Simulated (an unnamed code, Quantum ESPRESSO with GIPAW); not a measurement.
# B2O3: which site gives which 17O line?

The values are calculated: DFT, PBEsol, plane-wave PAW (pslibrary 1.0.0 recipes), scalar-relativistic, GIPAW shieldings (Quantum ESPRESSO with GIPAW, a patched development version); field gradients by the unnamed code. Shieldings are without the macroscopic shape term, which is common to all sites.

```
O B
1.0
     3.90150   -2.30650    0.00000
     3.90150    2.30650    0.00000
     0.00000    0.00000    4.12900
O B
6 4
Cartesian
  1.6259 0.6028 2.3974
  6.1771 -0.6028 0.3329
  1.6259 -0.6028 0.3329
  6.1771 0.6028 2.3974
  3.9015 -1.1616 0.0072
  3.9015 1.1616 2.0717
  6.5152 -0.7362 1.7846
  1.2878 0.7362 3.8491
  6.5152 0.7362 3.8491
  1.2878 -0.7362 1.7846
```

The cell is an entry of the Crystallography Open Database; it need not be the form that is stable at ambient conditions. The coordinates shown are those after relaxation (atoms relaxed).

The O sites:

```
site  atom no.  atoms in cell  site symmetry              surroundings     bonds (Å)
O(1)         1              4              1  tricluster; 3 neighbours  1.50 to 1.51
O(2)         5              2              m      bridging B-O-B, 138°         1.381
```

The lines to be assigned:

```
line  σ_iso (ppm)  relative area  span (ppm)   skew  |C_Q| (MHz)   η_Q
   A        189.5              2        21.5   0.57         8.57  0.04
   B        183.3              1        34.0  -0.30         7.26  0.20
```

Simulated spectrum: 17O fast MAS, 16.4 T (94.7 MHz), central transition to second order, lines broadened by 1.7 ppm; the axis counts ppm from the isotropic position of the most shielded site, as −Δσ; rigid lattice, with dipolar and J couplings and satellite transitions left out.

offset (ppm), intensity and a bar:
```
      9.9       0.00 
      5.4       0.00 
      1.0       0.00 
     -3.5       0.17 #####
     -7.7       0.22 #######
    -12.2       0.35 ###########
    -16.7       0.67 ####################
    -19.1       1.00 ##############################
    -20.8       0.77 #######################
    -25.3       0.54 ################
    -29.8       0.46 ##############
    -33.9       0.43 #############
    -38.4       0.43 #############
    -42.9       0.46 ##############
    -45.3       0.54 ################
    -47.4       0.45 #############
    -51.5       0.38 ###########
    -56.0       0.27 ########
    -60.5       0.27 ########
    -64.7       0.29 #########
    -69.1       0.33 ##########
    -73.6       0.48 ##############
    -75.7       0.66 ####################
    -77.8       0.39 ############
    -82.3       0.06 ##
    -86.8       0.04 #
    -91.2       0.04 #
    -95.4       0.04 #
    -99.9       0.04 #
   -104.4       0.03 #
   -108.5       0.03 #
   -113.0       0.03 #
   -117.5       0.03 #
   -121.6       0.03 #
   -126.1       0.00 
   -130.6       0.00 
   -134.8       0.00
```

Most prominent maxima (ppm: height): -12.2: 0.35, -19.1: 1.00, -45.3: 0.54, -75.7: 0.66.

Q: Assign the lines to the sites.

The calculated assignment is A is O(1) (tricluster; 3 neighbours); B is O(2) (bridging B-O-B, 138°). The areas settle A and B, whose multiplicities are unique. The kinds of oxygen differ: tricluster (O(1)) has σ near 189 ppm and |C_Q| near 8.6 MHz; bridging B-O-B (O(2)) has σ near 183 ppm and |C_Q| near 7.3 MHz.

Wall times in the study that this comes from, which may hold more runs than are used here (PBEsol, B2O3, 10 atoms, k-mesh 4×4×4), on shared hosts:

| program | run | cutoff | hardware | wall time |
| --- | --- | --- | --- | --- |
| unnamed code | SCF and fields at the nuclei | 420 eV | 4 threads of Arm Neoverse V1 | 1.7 s |

Each time is that of one step. Some steps read the files of earlier runs, which need not all be listed here.

[Banner, clock, file and message-heading lines were taken out of the pw.x and gipaw.x logs.]

[Logs are printed without paths, hosts, clocks, repeated set-up lines and the standing remarks that a program may print on its own settings, such as how far it seeks lower states.]

[Hosts, paths, dates, database ids (printed as entryN), source tags and the programs' standing remarks are cut or masked in the printed files.]

[This study's Quantum ESPRESSO runs used a patched development version (8.0dev).]
